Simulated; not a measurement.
# Si_C (site 1) in SiC (P6_3mc), charge +1, part 2 of 2

Aim: the structure, spin and electronic states of Si_C (site 1) in SiC (P6_3mc) with charge +1. The model is a cell of 108 host atoms with 1 C taken out and 1 Si put in.

Plane-wave PAW DFT, r2SCAN; relaxation and single points of a defect supercell at fixed charge in a uniform background.

So far: The structure; Relaxing the atoms, r2SCAN.

## Step 2: Relaxing the atoms, r2SCAN (continued)

Level of this step: plane-wave PAW DFT, r2SCAN; relaxation of all atoms of a defect supercell at fixed charge in a uniform background; PAW set soft_1.

The steps of the relaxation:

| step | energy less that of the first step (eV) | largest force component (eV/Å) |
| --- | --- | --- |
| 1 | 0.0000 | 11.5436 |
| 2 | -6.6450 | 3.3676 |
| 3 | -8.5055 | 0.7314 |
| 4 | -7.9506 | 2.5092 |
| 5 | -8.5650 | 0.3023 |
| 6 | -8.5902 | 0.1650 |
| 7 | -8.5949 | 0.2628 |
| 8 | -8.5995 | 0.0409 |
| 9 | -8.5999 | 0.0090 |

Relaxation step 4 was tried and not accepted.

The atoms that moved most (Å, from the sites as typed, ahead of the random displacement, the mean shift of all atoms taken out):

| atom | dx | dy | dz | length |
| --- | --- | --- | --- | --- |
| Si51 | 0.015 | -0.008 | 0.306 | 0.307 |
| Si89 | 0.220 | -0.128 | -0.121 | 0.281 |
| Si101 | 0.021 | 0.245 | -0.114 | 0.271 |
| Si53 | -0.202 | -0.140 | -0.114 | 0.271 |
| C45 | 0.003 | -0.052 | 0.082 | 0.097 |
| C93 | 0.047 | 0.023 | 0.082 | 0.097 |
| C104 | -0.006 | 0.052 | -0.069 | 0.087 |
| C56 | -0.047 | -0.020 | -0.069 | 0.086 |

The largest force component ends at 0.0090 eV/Å, within the tolerance of 0.02 eV/Å. The energy fell by 8.60 eV, counted from the randomly displaced start.

Neighbours of Si59 at the end:

| atom | distance (Å) |
| --- | --- |
| Si51 | 2.150 |
| Si101 | 2.157 |
| Si53 | 2.157 |
| Si89 | 2.213 |
| C71 | 3.087 |
| C23 | 3.088 |
| C57 | 3.103 |
| C95 | 3.125 |
| C47 | 3.126 |
| C11 | 3.128 |
| C107 | 3.129 |
| C93 | 3.149 |
| C45 | 3.150 |

## Step 3: Single point on the relaxed structure

The relaxed structure is kept and the sampling changed to a 2×2×2 shifted mesh. This run also reports how far each state near the gap is spread, and the spin density at the nuclei.

The sampling is now a 2×2×2 shifted mesh.

Contents of qp1_M1.point/input.yaml:

```yaml
crystal:
  checkpoint: "../qp1_M1.relax.run"
  host: checkpoint
total_charge: 1
basis:
  ecutwfc: 500
  xc_grid: 2
hamiltonian:
  xc: r2scan
  pseudopotentials: { kind: paw, paw: { folder: soft_1 } }
kpoints:
  mp_grid: { grid: [2, 2, 2], shift: [0.5, 0.5, 0.5] }
magnetization:
  spin_polarized: true
  initial_magnetization: 1
  spin_locking: { lock_magnetization: hard }
scf:
  occupations: { method: fermi_dirac, width: 0.01 }
  max_iter: 100
output:
  forces: true
  eigenvalues: true
  charged_corrections:
    epsilon: [7.09, 7.09, 7.35]
    static_epsilon: [10.43, 10.43, 10.95]
    defect_position: [0.555556, 0.444444, 0.541528]
  eigenstates: { localisation: true }
  populations: true
  efg: {}
checkpoint:
  read: "../qp1_M1.relax.run"
  write: "../qp1_M1.point.run"
  compress: false
  write_wavefunctions: false
  write_every: 100000
```

Command:

```sh
$ dft run input.yaml --threads 8 --pin off --max-ram 15073MiB --backend cpu --events-out ev --progress --plain --runs-dir out
```

Numbers of over 12 decimals in the logs are rounded to 6 here.

What it wrote:

```text
[...]
crystal.checkpoint: the structure is that of <dir>, a `relax` run, at its step 9: its result, under r2scan at a charge of 1 e; 108 atoms read, 0 with a starting moment; crystal.structure_sha256 for this input is
[...]
Crystal: 108 atoms, lattice volume = 1116.095 Å³
Basis set: ecut = 500 eV, 28399 PW (Γ), exchange–correlation on 144×144×240 points (8 copies of the dense FFT grid, shifted against one another)
Bands: 324, of which v1, the nominal top of the filled ones, is band 216 counted from 1 (215 counted from 0)
Symmetry: 1 space group operations
[...]
k-points: 4 of 8 (time reversal used)
[...]
Stability of the state it starts from, as read at its close in the collinear treatment: not read, because the mixer in use, unlike msr1, does not test its closes by its own steps (another_mixer); its run was given moments
Starting moments: Σ|m| = 1 μB on 108 of 108 sites; this step starts from the density that it was given
[...]
SCF iter  13: F=-48524.551605 eV  HF=-48524.551605 eV  |F-HF|=5.09e-10  |Δ(HF+E_count)|=   6.19e-9  Δρ=3.80e-7 (↑3.80e-7 ↓3.55e-7)  dr2=4.23e-9  dr2_τ=2.91e-11  dr2_m=2.01e-10  M=1.000 μB ∫|m|=1.113 μB  ethr=6.76e-12  ⟨swp⟩=4.0  Hψ=7060  notcnv=0
SCF 1 converged in 13 iterations: F = -48524.551605 eV  dr2 = 4.23e-9
[...]
this state was not tested for a lower state beside it, because the mixer in use, unlike msr1, does not test its closes by its own steps (another_mixer; see scf.mixing.algorithm and scf.lower_state_search)
SCF converged after 13 iterations
Magnetization: 1.0000 μB (216.0000 up, 215.0000 down)
Absolute magnetization: 1.1161 μB (∫|ρ↑−ρ↓|, with the PAW one-centre terms)
[...]
Per-site moments (μB) at R_I (Å): [(-4.563006668930626e-5, 0.775156), (0.000596455, 0.769268), (-0.000372756, 0.773962), [... 105 left out ...]
Free energy (F): -48524.551605 eV
[...]
Internal energy: -48524.550362 eV  (E = F + TS)
E sigma→0 (E₀):  -48524.550983 eV
Entropy (-TS):   -0.001243 eV (-0.012 meV/atom)
Fermi energy:    9.784691 (↑ 10.830107, ↓ 9.784691) eV
[...]
--- Forces (eV/Å), atoms counted from 1 ---
  atom   1  Si     0.04639241    -0.02299895     0.04206732
  atom   2  Si     0.04492288    -0.05574704    -0.01155969
  [... 8 atoms left out ...]
  atom  11  C      0.21754034    -0.00254328     0.11903004
  [... 11 atoms left out ...]
  atom  23  C      0.04653351    -0.15776195    -0.11766996
  [... 23 atoms left out ...]
  atom  47  C      0.22372403    -0.28350661    -0.07105784
  [... 3 atoms left out ...]
  atom  51  Si    -0.06607058     0.03051771    -0.01087899
  [... 1 atom left out ...]
  atom  53  Si    -0.48580530     0.42161952    -0.16678464
  [... 5 atoms left out ...]
  atom  59  Si     0.74901723    -0.42956085    -0.04293936
  [... 11 atoms left out ...]
  atom  71  C      0.15767502     0.04605180    -0.12608464
  [... 17 atoms left out ...]
  atom  89  Si    -0.62080653     0.36329035     0.45670659
  [... 5 atoms left out ...]
  atom  95  C      0.36096233    -0.06055980    -0.06719912
  [... 5 atoms left out ...]
  atom 101  Si    -0.61325061     0.20827445    -0.16097422
  [... 7 atoms left out ...]
  max |Σ_I F_I| component: 4.12e-2 eV/Å
--- PAW observables at the nuclei: V_zz in 10²¹ V/m², potentials from the cell's mean, atoms counted from 1 ---
  [... 20 lines on atoms farther from the defect left out ...]
  atom  11  C  V_zz =    +0.305420   η = 0.9977   by run symmetry: allowed
            electrostatic potential = -418.307987 V   contact ρ = 865.756338 e/Å³   contact ρ_s (e/Å³): all electrons +0.068879, valence +0.134195
  [... 22 lines on atoms farther from the defect left out ...]
  atom  23  C  V_zz =    +0.439106   η = 0.2498   by run symmetry: allowed
[...]
atom  47  C  V_zz =    +0.465576   η = 0.1134   by run symmetry: allowed
[...]
atom  51  Si V_zz =    -1.011955   η = 0.2848   by run symmetry: allowed
[...]
atom  53  Si V_zz =    -0.933727   η = 0.4978   by run symmetry: allowed
[...]
atom  59  Si V_zz =    -4.066570   η = 0.1041   by run symmetry: allowed
[...]
atom  71  C  V_zz =    +0.449085   η = 0.2248   by run symmetry: allowed
[...]
atom  89  Si V_zz =    +1.212327   η = 0.7986   by run symmetry: allowed
[...]
atom  95  C  V_zz =    +0.457497   η = 0.0664   by run symmetry: allowed
[...]
atom 101  Si V_zz =    -0.936442   η = 0.5007   by run symmetry: allowed
[...]
F Makov-Payne    = n/a  (the rows are of the electrons' constant alone; dft place-levels tells what screens the charge)
[...]
--- Band table (eV; the first three rows and the last of 8) ---
[...]
[... further k-points left out ...]
--- Löwdin populations: 108 sites ---
  site symbol       q [e]    m [muB]
     0     Si      2.9246    -0.0002
     1     Si      2.9231    -0.0006
  [... 8 atoms left out ...]
    10      C      4.9465     0.0814
  [... 11 atoms left out ...]
    22      C      4.9436     0.0584
  [... 23 atoms left out ...]
    46      C      4.9435     0.0578
  [... 3 atoms left out ...]
    50     Si      3.1593    -0.0104
  [... 1 atom left out ...]
    52     Si      3.1442     0.0333
  [... 5 atoms left out ...]
    58     Si      4.0684     0.2628
  [... 11 atoms left out ...]
    70      C      4.9439     0.0571
  [... 17 atoms left out ...]
    88     Si      3.1347     0.0434
  [... 5 atoms left out ...]
    94      C      4.9430     0.0590
  [... 5 atoms left out ...]
   100     Si      3.1450     0.0321
  [... 7 atoms left out ...]
  spilling = 0.010252 (of n_electrons = 431.000000)
```

Run time: 4.7 min. Hardware: 8 threads of Arm Neoverse V1, shared host; peak memory 11 GiB; 37 min of CPU time.

Under r2SCAN at a 2×2×2 shifted mesh the largest force component on this structure is 0.75 eV/Å, so it isn't at rest in these settings.

From eigenstates.tsv, first k-point; energies on the run's zero. The participation number counts the atoms that a state is spread over, of 108; bands count from 0.

| spin | band | energy (eV) | occupation | participation | largest share on | share |
| --- | --- | --- | --- | --- | --- | --- |
| down | 209 | 8.816 | 1.00 | 67.5 | C106 | 0.03 |
| down | 210 | 8.907 | 1.00 | 67.9 | C12 | 0.03 |
| down | 211 | 9.004 | 1.00 | 64.2 | C43 | 0.04 |
| down | 212 | 9.097 | 1.00 | 69.1 | Si59 | 0.03 |
| down | 213 | 9.216 | 1.00 | 37.1 | Si59 | 0.11 |
| down | 214 | 9.476 | 1.00 | 21.3 | Si59 | 0.15 |
| down | 215 | 9.820 | 0.03 | 12.3 | Si59 | 0.21 |
| down | 216 | 12.244 | 0.00 | 80.8 | Si51 | 0.03 |
| down | 217 | 12.332 | 0.00 | 100.4 | Si75 | 0.02 |
| down | 218 | 12.561 | 0.00 | 86.3 | Si64 | 0.02 |
| down | 219 | 12.627 | 0.00 | 96.5 | Si4 | 0.02 |
| up | 210 | 8.846 | 1.00 | 63.9 | Si59 | 0.05 |
| up | 211 | 8.976 | 1.00 | 66.2 | C43 | 0.04 |
| up | 212 | 9.047 | 1.00 | 70.3 | Si59 | 0.03 |
| up | 213 | 9.140 | 1.00 | 71.0 | Si59 | 0.04 |
| up | 214 | 9.424 | 1.00 | 23.3 | Si59 | 0.15 |
| up | 215 | 9.560 | 1.00 | 15.8 | Si59 | 0.18 |
| up | 216 | 12.225 | 0.00 | 78.8 | Si51 | 0.03 |
| up | 217 | 12.315 | 0.00 | 98.7 | Si59 | 0.02 |
| up | 218 | 12.553 | 0.00 | 85.7 | Si64 | 0.02 |
| up | 219 | 12.613 | 0.00 | 94.3 | Si4 | 0.02 |
| up | 220 | 12.838 | 0.00 | 98.4 | Si59 | 0.02 |

Under r2SCAN at the first k-point of a 2×2×2 shifted mesh, the highest filled state is spin up, spread over 16 of 108 atoms, and the lowest empty one, 0.26 eV above it, is spin down, spread over 12 of 108 atoms.

Löwdin populations of the atoms near the centre, and their excess over far atoms of the same element, which can also hold differences between inequivalent host sites (the log counts sites from 0):

| atom | distance from the centre (Å) | electrons | excess |
| --- | --- | --- | --- |
| Si59 | 0.06 | 4.068 | 1.135 |
| Si53 | 2.15 | 3.144 | 0.211 |
| Si89 | 2.16 | 3.135 | 0.202 |
| Si101 | 2.16 | 3.145 | 0.212 |
| Si51 | 2.19 | 3.159 | 0.226 |
| C47 | 3.09 | 4.944 | -0.032 |
| C95 | 3.10 | 4.943 | -0.033 |
| C23 | 3.12 | 4.944 | -0.032 |

The largest moments in the atoms' spheres: Si59 0.11, C11 0.05, C107 0.05, C23 0.04, C95 0.04, C71 0.04 μB.

Contact couplings A = (2/3) μ0 ge μB gN μN ρs / (2S h), for each element's most abundant magnetic isotope:

| atom | isotope | distance from the centre (Å) | contact spin density (e/Å³) | A (MHz) |
| --- | --- | --- | --- | --- |
| Si59 | 29Si | 0.06 | 0.315 | -41.4 |
| Si5 | 29Si | 4.74 | -0.105 | 13.8 |
| C95 | 13C | 3.10 | 0.0718 | 12.0 |
| C23 | 13C | 3.12 | 0.0716 | 11.9 |
| C47 | 13C | 3.09 | 0.0696 | 11.6 |
| C71 | 13C | 3.12 | 0.0692 | 11.5 |
| C11 | 13C | 3.12 | 0.0689 | 11.5 |
| C107 | 13C | 3.13 | 0.0682 | 11.4 |
| Si51 | 29Si | 2.19 | -0.0823 | 10.8 |
| Si65 | 29Si | 3.63 | -0.0420 | 5.5 |

From the caveats of place-levels on the r2SCAN run of this state at a 2×2×2 shifted mesh, each cut to its opening words:

- charge +1 (1 μB): it parts from the run at its places by a charge that spreads by about 1.7 Å along one vector (1.4 Å or more is wide), by its potential at epsilon [7.09, 7.09, [...]
- charge +1 (1 μB): the host's ions (past the first shell or, of a walk that freed a part, those that it held) aren't shown at rest: they stand up to 0.094 Å off their sites, 3.11 [...]
- charge +1 (1 μB): its sublattices stand up to 0.0389 Å off the host's, which by the two runs' forces adds about +0.02 eV to its energy against the host's, and moves the band [...]
- charge +1 (1 μB): flagged: stability check not made

## Step 4: What came out

| Item | Value |
| --- | --- |
| charge | +1 |
| total moment | 1.00 μB, locked in the input |
| energy gained in the first finished relaxation of this state as set up | 8.60 eV, from the randomly displaced start |
| largest displacement from the ideal sites | 0.31 Å |
| neighbours of Si59 | Si 2.15, Si 2.16, Si 2.16, Si 2.21, C 3.09, C 3.09, C 3.10, C 3.12, C 3.13, C 3.13, C 3.13 Å |
| correction by place-levels, image charge and alignment (r2SCAN) | 0.22 eV |
| move of Si59 off its site | 0.06 Å |
| highest filled state at the first k-point | spin up, spread over 16 of 108 atoms |
| lowest empty state at the first k-point | 0.26 eV above it, spin down, spread over 12 of 108 atoms |

In words: At charge +1 the cell relaxes by 8.60 eV from its start (a figure that depends in part on that start) in its first finished relaxation; after the last one (r2SCAN) atoms stand up to 0.31 Å from the ideal sites; at the first k-point the highest filled state is spread over 16 of 108 atoms and the lowest empty one lies 0.26 eV above it. place-levels (r2SCAN) holds charge +1 at 1 μB, and puts (+2/+1) at -0.08 eV (with band filling) and (+1/0) at 0.12 eV above the valence top, with a gap of 2.37 eV. The energy fell by 8.600 eV from the randomly displaced start; against the sites as typed, Si51 ends farthest off, by 0.31 Å, once the mean shift is taken out. Against a neutral run at the same places, place-levels reads the difference in charge as wide (1.68 Å where it is widest against the cell, wide from 1.39 Å); the carrier so read can be that of either run. Keep in mind: r2SCAN makes the gap too small and tends to spread out bound carriers; force components of up to 0.75 eV/Å remain in a run at the final settings.

[Logs are printed without paths, hosts, clocks, repeated set-up lines and the standing remarks that a program may print on its own settings, such as how far it seeks lower states.]

[Hosts, paths, dates, database ids (printed as entryN), source tags and the programs' standing remarks are cut or masked in the printed files.]

[A defect's name tells the site on which it was built; relaxed atoms can leave that site.]

[For some hosts the program warned that the k-mesh of the response run may be too coarse for force constants and the static dielectric constant; such warnings are not shown here.]
